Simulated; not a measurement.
## SnSeS (model structure): accuracy against cost in an optics calculation

Numerical settings are varied one series at a time, to find where the response of SnSeS (model structure) stops changing and what that costs.

Program: an electronic-structure code. Level of theory: DFT, PBE, plane-wave PAW, default files, scalar-relativistic, independent-particle optical response without local fields. Results are calculated unless marked as measured.

Report form: the programs' logs are mostly left out.

In doubt: the program warns that the response may not be converged on this k-mesh (in some of the runs), which bears on dielectric and field responses.

### 1. Starting point

The cell holds 3 atoms: 1 Sn, 1 Se and 1 S. Its edges and angles: a = 3.317 Å, b = 3.317 Å, c = 29.354 Å, α = 90.0°, β = 90.0°, γ = 120.0°. All Ti replaced by Sn in a single layer of TiSeS. Vacuum lies along c. The height across the vacuum is the one that the program set for its solve, not the one typed.

### 2. Relaxation

Spectra hang on bond lengths, so the cell is first brought to its minimum.

File input.yaml:

```yaml
crystal:
  lattice:
    - [3.31702573, 0.0, 0.0]
    - [-1.65851287, 2.87262855, 0.0]
    - [0.0, 0.0, 18.92030911]
  atoms:
    - { symbol: Sn, position: [0.0, 0.0, 0.49346447] }
    - { symbol: Se, position: [0.66666667, 0.33333333, 0.57338539] }
    - { symbol: S, position: [0.33333333, 0.66666667, 0.42661461] }
  periodic: [true, true, false]
kpoints:
  mp_grid: { grid: [8, 8, 1] }
scf:
  occupations: { method: fermi_dirac, width: 0.05 }
hamiltonian:
  xc: pbe
  pseudopotentials: { kind: paw }
output:
  forces: true
  stress: true
relax:
  f_tol: 0.02
  max_steps: 50
  cell: {}
```

Started as:

```sh
$ dft run input.yaml --threads 4 --pin off --max-ram 8192MiB --backend cpu --events-out ev --progress --plain --runs-dir out
```

Run time: 17 s. Hardware: 4 threads of Arm Neoverse V2, shared host; peak memory 0.69 GiB.

The relaxation ends with a largest force component of 0.0049 eV/Å.

### 3. Ground state and bands

First the ground state: is it a metal or has it a gap?

File input.yaml:

```yaml
crystal:
  lattice:
    - [3.7848912485, 3.3e-09, 0.0]
    - [-1.8924456271, 3.2778119701, 0.0]
    - [0.0, 0.0, 29.3538970518]
  atoms:
    - { symbol: Sn, position: [0.0, 0.0, 0.3190947777] }
    - { symbol: Se, position: [0.6666666667, 0.3333333333, 0.3741074809] }
    - { symbol: S, position: [0.3333333333, 0.6666666667, 0.2694232275] }
  periodic: [true, true, false]
kpoints:
  mp_grid: { grid: [7, 7, 1] }
  band_path:
    path:
      - [0.0, 0.0, 0.0]
      - [0.5, 0.0, 0.0]
      - [0.33333333, 0.33333333, 0.0]
      - [0.0, 0.0, 0.0]
    npoints: 16
scf:
  occupations: { method: fermi_dirac, width: 0.05 }
  n_extra_bands: 7
hamiltonian:
  xc: pbe
  pseudopotentials: { kind: paw }
output:
  forces: true
  stress: true
  populations: true
  write_bands: true
```

The job ended after 6.4 s (4 threads; peak memory 0.78 GiB; 24 s of CPU time).

There is a gap, 0.97 eV on the path, so no carriers' term is needed.

### 4. Spectrum

With the density converged, the vertical transitions are summed over the zone.

input.yaml, the sections that differ from step 3:

```yaml
kpoints:
  mp_grid: { grid: [7, 7, 1] }
scf:
  occupations: { method: fixed }
output:
  optics:
    e_range: [0, 15]
    de: 0.05
    sigma: 0.15
    nscf_kmesh: { grid: [18, 18, 1] }
    bands: { spectra_wanted_up_to: 15 }
# crystal, hamiltonian: as in step 3
```

It took 82 s on 4 threads; peak memory 1.5 GiB.

The absorbance of the free sheet, E ∥ x or y has structure finer than the step of the table below, so its rows give means over 0.5 eV, whole bins alone (the curve runs from 0 to 15 eV). Peaks (eV: height): 3.60: 19.5, 4.70: 22.3, 6.40: 16.5, 8.65: 13.6.

Absorbance of the free sheet, E ∥ x or y against photon energy; means over each step:

| photon energy (eV) | absorbance of the free sheet, E ∥ x or y (%) |
| --- | --- |
| 0.5 | 0 |
| 1.0 | 0.00896 |
| 1.5 | 0.758 |
| 2.0 | 2.00 |
| 2.5 | 3.25 |
| 3.0 | 4.87 |
| 3.5 | 15.6 |
| 4.0 | 13.8 |
| 4.5 | 16.7 |
| 5.0 | 16.8 |
| 5.5 | 13.3 |
| 6.0 | 15.0 |
| 6.5 | 15.3 |
| 7.0 | 8.03 |
| 7.5 | 5.57 |
| 8.0 | 6.16 |
| 8.5 | 11.4 |
| 9.0 | 10.4 |
| 9.5 | 7.18 |
| 10.0 | 6.20 |
| 10.5 | 4.74 |
| 11.0 | 4.99 |
| 11.5 | 5.15 |
| 12.0 | 4.54 |
| 12.5 | 4.44 |
| 13.0 | 3.72 |
| 13.5 | 3.52 |
| 14.0 | 2.89 |
| 14.5 | 2.59 |

### 5. K-mesh of the sum at mesh points

A plain sum over mesh points converges slowly, because sharp features of the joint density of states are sampled at few places.

input.yaml: that of step 4 with these lines changed.

```diff
@@ -22,3 +22,4 @@
     sigma: 0.15
-    nscf_kmesh: { grid: [18, 18, 1] }
+    nscf_kmesh: { grid: [7, 7, 1] }
+    kdotp_interpolation: "off"
     bands: { spectra_wanted_up_to: 15 }
```

The other runs of the series differ from it in this setting alone.

| k-mesh of the sum at mesh points | static polarisability along x (Å) | against the last (%) | curve against the last (%) | time | memory (GiB) |
| --- | --- | --- | --- | --- | --- |
| 7×7×1 | 4.868 | +7.29 | 31.7 | 14 s | 0.96 |
| 9×9×1 | 4.654 | +2.58 | 25.8 | 20 s | 0.99 |
| 12×12×1 | 4.564 | +0.59 | 12.3 | 28 s | 1.1 |
| 16×16×1 | 4.541 | +0.08 | 9.0 | 42 s | 1.2 |
| 22×22×1 | 4.537 | +0.00 | 4.9 | 73 s | 1.7 |
| 30×30×1 | 4.537 | +0.00 | 0.0 | 2.1 min | 2.5 |

The curve's departure is the area between Im ε of a run and of the last, over the area under the last, as far as both reach. Times are for 4 threads of Arm Neoverse V2, shared host.

The absorbance of the free sheet has structure finer than the step of the table below, so its rows give means over 0.5 eV, whole bins alone (the curve runs from 0 to 15 eV). Peaks (eV: height): 7×7×1 3.45: 20.8, 4.00: 19.5, 4.60: 26.8, 5.95: 24.7, 6.50: 16.9, 7.10: 10.4, 8.90: 14.3; 16×16×1 3.70: 19.6, 4.90: 20.2, 6.40: 16.4, 8.65: 14.7; 30×30×1 3.65: 19.0, 4.70: 22.2, 6.40: 16.6, 8.65: 13.6.

The runs together. The absorbance of the free sheet by photon energy; means over each step:

| photon energy (eV) | 7×7×1 (%) | 16×16×1 (%) | 30×30×1 (%) |
| --- | --- | --- | --- |
| 0.5 | 0 | 0 | 0 |
| 1.0 | 0.0259 | 0.0135 | 0.00906 |
| 1.5 | 1.57 | 0.779 | 0.759 |
| 2.0 | 1.72 | 1.99 | 2.00 |
| 2.5 | 4.69 | 3.15 | 3.26 |
| 3.0 | 3.82 | 5.03 | 4.89 |
| 3.5 | 18.4 | 15.4 | 15.5 |
| 4.0 | 13.5 | 13.5 | 13.9 |
| 4.5 | 17.5 | 17.1 | 16.7 |
| 5.0 | 11.0 | 17.2 | 16.8 |
| 5.5 | 11.9 | 13.1 | 13.3 |
| 6.0 | 18.7 | 14.9 | 15.0 |
| 6.5 | 14.6 | 15.3 | 15.3 |
| 7.0 | 8.69 | 8.14 | 8.03 |
| 7.5 | 4.99 | 5.48 | 5.59 |
| 8.0 | 5.45 | 6.28 | 6.13 |
| 8.5 | 10.7 | 11.4 | 11.4 |
| 9.0 | 11.6 | 9.99 | 10.4 |
| 9.5 | 7.49 | 7.41 | 7.15 |
| 10.0 | 5.04 | 6.35 | 6.21 |
| 10.5 | 4.85 | 4.32 | 4.74 |
| 11.0 | 6.12 | 5.23 | 5.00 |
| 11.5 | 3.60 | 5.01 | 5.17 |
| 12.0 | 4.38 | 4.68 | 4.54 |
| 12.5 | 6.01 | 4.41 | 4.43 |
| 13.0 | 3.52 | 3.69 | 3.71 |
| 13.5 | 2.76 | 3.58 | 3.52 |
| 14.0 | 2.83 | 2.86 | 2.90 |
| 14.5 | 2.82 | 2.65 | 2.59 |

From 12×12×1 on, the result stays within 1 % of the last run, at 23 % of its time. The whole curve is within 5 % from 22×22×1 on.

### 6. K-mesh with k·p interpolation

Interpolation inside the mesh's cells should converge on much coarser meshes.

input.yaml: that of step 5 with these lines changed.

```diff
@@ -22,4 +22,3 @@
     sigma: 0.15
-    nscf_kmesh: { grid: [7, 7, 1] }
-    kdotp_interpolation: "off"
+    nscf_kmesh: { grid: [6, 6, 1] }
     bands: { spectra_wanted_up_to: 15 }
```

The other runs of the series differ from it in this setting alone.

| k-mesh with k·p interpolation | static polarisability along x (Å) | against the last (%) | main peak (eV) | curve against the last (%) | time | memory (GiB) |
| --- | --- | --- | --- | --- | --- | --- |
| 6×6×1 | 4.535 | -0.04 | 4.71 | 0.1 | 22 s | 1.1 |
| 9×9×1 | 4.536 | -0.02 | 4.71 | 0.1 | 38 s | 1.3 |
| 12×12×1 | 4.537 | -0.01 | 4.71 | 0.1 | 49 s | 1.4 |
| 18×18×1 | 4.537 | -0.01 | 4.71 | 0.1 | 82 s | 1.5 |
| 24×24×1 | 4.537 | +0.00 | 4.71 | 0.0 | 2.1 min | 2.2 |

Times are for 4 threads of Arm Neoverse V2, shared host.

The absorbance of the free sheet has structure finer than the step of the table below, so its rows give means over 0.5 eV, whole bins alone (the curve runs from 0 to 15 eV). Peaks (eV: height): 6×6×1 3.60: 19.5, 4.70: 22.3, 6.40: 16.5, 8.65: 13.6; 12×12×1 3.60: 19.5, 4.70: 22.3, 6.40: 16.5, 8.65: 13.6; 24×24×1 3.60: 19.5, 4.70: 22.3, 6.40: 16.5, 8.65: 13.6.

The runs together. Table of absorbance of the free sheet by photon energy; means over each step:

| photon energy (eV) | 6×6×1 (%) | 12×12×1 (%) | 24×24×1 (%) |
| --- | --- | --- | --- |
| 0.5 | 0 | 0 | 0 |
| 1.0 | 0.00893 | 0.00900 | 0.00891 |
| 1.5 | 0.758 | 0.758 | 0.758 |
| 2.0 | 2.00 | 2.00 | 2.00 |
| 2.5 | 3.25 | 3.25 | 3.26 |
| 3.0 | 4.87 | 4.87 | 4.87 |
| 3.5 | 15.5 | 15.5 | 15.6 |
| 4.0 | 13.8 | 13.8 | 13.8 |
| 4.5 | 16.7 | 16.7 | 16.7 |
| 5.0 | 16.8 | 16.8 | 16.8 |
| 5.5 | 13.3 | 13.3 | 13.3 |
| 6.0 | 15.0 | 15.0 | 15.0 |
| 6.5 | 15.3 | 15.3 | 15.3 |
| 7.0 | 8.03 | 8.03 | 8.03 |
| 7.5 | 5.57 | 5.57 | 5.57 |
| 8.0 | 6.17 | 6.16 | 6.16 |
| 8.5 | 11.3 | 11.4 | 11.4 |
| 9.0 | 10.4 | 10.4 | 10.4 |
| 9.5 | 7.18 | 7.18 | 7.18 |
| 10.0 | 6.20 | 6.20 | 6.20 |
| 10.5 | 4.74 | 4.74 | 4.74 |
| 11.0 | 4.99 | 4.99 | 4.99 |
| 11.5 | 5.15 | 5.15 | 5.15 |
| 12.0 | 4.54 | 4.54 | 4.55 |
| 12.5 | 4.43 | 4.44 | 4.44 |
| 13.0 | 3.72 | 3.72 | 3.72 |
| 13.5 | 3.52 | 3.52 | 3.52 |
| 14.0 | 2.89 | 2.89 | 2.89 |
| 14.5 | 2.59 | 2.59 | 2.59 |

Even the cheapest run, 6×6×1, lies within 1 % of the last. The whole curve is within 5 % from 6×6×1 on.

### 7. Number of bands

Each empty band adds transitions at higher energy and a little to the static response.

input.yaml: that of step 6 with these lines changed.

```diff
@@ -22,3 +22,3 @@
     sigma: 0.15
-    nscf_kmesh: { grid: [6, 6, 1] }
-    bands: { spectra_wanted_up_to: 15 }
+    nscf_kmesh: { grid: [18, 18, 1] }
+    bands: { spectra_wanted_up_to: 6 }
```

The other runs of the series differ from it in this setting alone.

| number of bands | polarisability from the summed bands alone (angstrom) | against the last (%) | main peak (eV) | time | memory (GiB) |
| --- | --- | --- | --- | --- | --- |
| 29 bands | 4.341 | -4.20 | 4.71 | 40 s | 1.2 |
| 47 bands | 4.476 | -1.21 | 4.71 | 57 s | 1.4 |
| 78 bands | 4.497 | -0.74 | 4.71 | 82 s | 1.5 |
| 161 bands | 4.52 | -0.24 | 4.71 | 3.2 min | 2.2 |
| 315 bands | 4.531 | +0.00 | 4.71 | 10 min | 4.1 |

Times are for 4 threads of Arm Neoverse V2, shared host.

The runs together. The absorbance of the free sheet, 29 bands = 78 bands = 315 bands by photon energy; read off at these points:

| photon energy (eV) | absorbance of the free sheet, 29 bands = 78 bands = 315 bands (%) |
| --- | --- |
| 1.00 | 1.3e-4 |
| 1.20 | 0.0335 |
| 1.40 | 0.423 |
| 1.60 | 1.02 |
| 1.80 | 1.83 |
| 2.00 | 2.04 |
| 2.20 | 2.10 |
| 2.40 | 2.35 |
| 2.60 | 4.10 |
| 2.80 | 4.45 |
| 3.00 | 4.71 |
| 3.20 | 5.66 |
| 3.40 | 13.6 |
| 3.60 | 19.5 |
| 3.80 | 15.7 |
| 4.00 | 13.2 |
| 4.20 | 13.2 |
| 4.40 | 13.3 |
| 4.60 | 19.7 |
| 4.70 | 22.3 |
| 4.80 | 20.8 |
| 5.00 | 15.9 |
| 5.20 | 14.6 |
| 5.40 | 14.1 |
| 5.60 | 12.4 |
| 5.80 | 13.1 |
| 6.00 | 16.1 |
| 6.20 | 15.3 |
| 6.40 | 16.5 |

From 78 bands on, the result stays within 1 % of the last run, at 14 % of its time. With the program's estimate for the higher bands added, the runs give 4.537 to 4.537, so the estimate removes most of this error.

### 8. Basis size

The basis has to describe filled and empty states alike.

input.yaml: that of step 7 with these lines changed.

```diff
@@ -17,2 +17,4 @@
   pseudopotentials: { kind: paw }
+basis:
+  ecutwfc: 230.0
 output:
@@ -23,2 +25,2 @@
     nscf_kmesh: { grid: [18, 18, 1] }
-    bands: { spectra_wanted_up_to: 6 }
+    bands: { spectra_wanted_up_to: 15 }
```

The other runs of the series differ from it in this setting alone.

| basis size | static polarisability along x (Å) | against the last (%) | main peak (eV) | curve against the last (%) | time | memory (GiB) |
| --- | --- | --- | --- | --- | --- | --- |
| 230 eV | 4.557 | +0.45 | 4.76 | 6.3 | 40 s | 1.2 |
| 290 eV | 4.534 | -0.05 | 4.72 | 1.2 | 53 s | 1.4 |
| 360 eV | 4.537 | +0.02 | 4.71 | 0.2 | 67 s | 1.4 |
| 420 eV | 4.537 | +0.00 | 4.71 | 0.1 | 82 s | 1.5 |
| 520 eV | 4.536 | -0.00 | 4.71 | 0.0 | 1.8 min | 1.8 |
| 670 eV | 4.536 | +0.00 | 4.71 | 0.0 | 2.6 min | 2.4 |

Times are for 4 threads of Arm Neoverse V2, shared host.

Even the cheapest run, 230 eV, lies within 1 % of the last. The whole curve is within 5 % from 290 eV on.

### 9. K-mesh of the static perturbation run

This series holds local fields and the functional's kernel, unlike the sums above. Perturbation theory needs no empty bands, but the field response converges with the mesh more slowly than the energy.

input.yaml, the sections that differ from step 8:

```yaml
kpoints:
  mp_grid: { grid: [5, 5, 1] }
dielectric:
  field_mesh: kpoints
# crystal, scf, hamiltonian: as in step 8
# basis: removed
# output: removed
```

The other runs of the series differ from it in this setting alone.

| k-mesh of the static perturbation run | static polarisability along x (Å) | against the last (%) | time | memory (GiB) |
| --- | --- | --- | --- | --- |
| 5×5×1 | 3.787 | -9.91 | 12 s | 0.9 |
| 6×6×1 | 3.959 | -5.82 | 17 s | 1 |
| 8×8×1 | 4.122 | -1.95 | 26 s | 1.2 |
| 11×11×1 | 4.204 | +0.00 | 45 s | 1.6 |

Times are for 4 threads of Arm Neoverse V2, shared host.

The last two runs still differ by 1.9 %, so the k-mesh of the static perturbation run isn't converged to 1 % within this series.

### 10. Summary of results

```json
{"k-mesh of the sum at mesh points": "12×12×1 (4.564 Å, 28 s)", "k-mesh with k·p interpolation": "6×6×1 (4.535 Å, 22 s)", "number of bands": "78 bands (4.497 angstrom, 82 s)", "basis size": "230 eV (4.557 Å, 40 s)", "k-mesh of the static perturbation run": "not converged (4.204 Å, 45 s)"}
```

What this shows: Settings that hold the static response within 1 %: k-mesh of the sum at mesh points: 12×12×1; number of bands (summed bands alone): 78 bands; basis size: 230 eV; k-mesh with k·p interpolation: 6×6×1. Not converged here: k-mesh of the static perturbation run. The static response is most sensitive to the k-mesh of the static perturbation run, where the cheapest run is off by 9.9 %. For the whole curve within 5 %: k-mesh of the sum at mesh points: 22×22×1; k-mesh with k·p interpolation: 6×6×1; basis size: 290 eV. Converging each setting alone doesn't prove that they hold together. Convergence concerns the numerics only. In the base spectrum excitons and phonon-assisted transitions are missing, and so are local fields; PBE gaps are as a rule too small, which pulls the onset down and the polarisability up. In the base run ε includes the program's bounded estimate of what the bands above those summed add. Spin-orbit coupling is left out although heavy atoms are present. In the base run the cell is 29.4 Å high, and the in-plane polarisability is (ε − 1) times that height over 4π; a run in another cell uses its own height.

[Logs are printed without paths, hosts, clocks, repeated set-up lines and the standing remarks that a program may print on its own settings, such as how far it seeks lower states.]

[Hosts, paths, dates, database ids (printed as entryN), source tags and the programs' standing remarks are cut or masked in the printed files.]
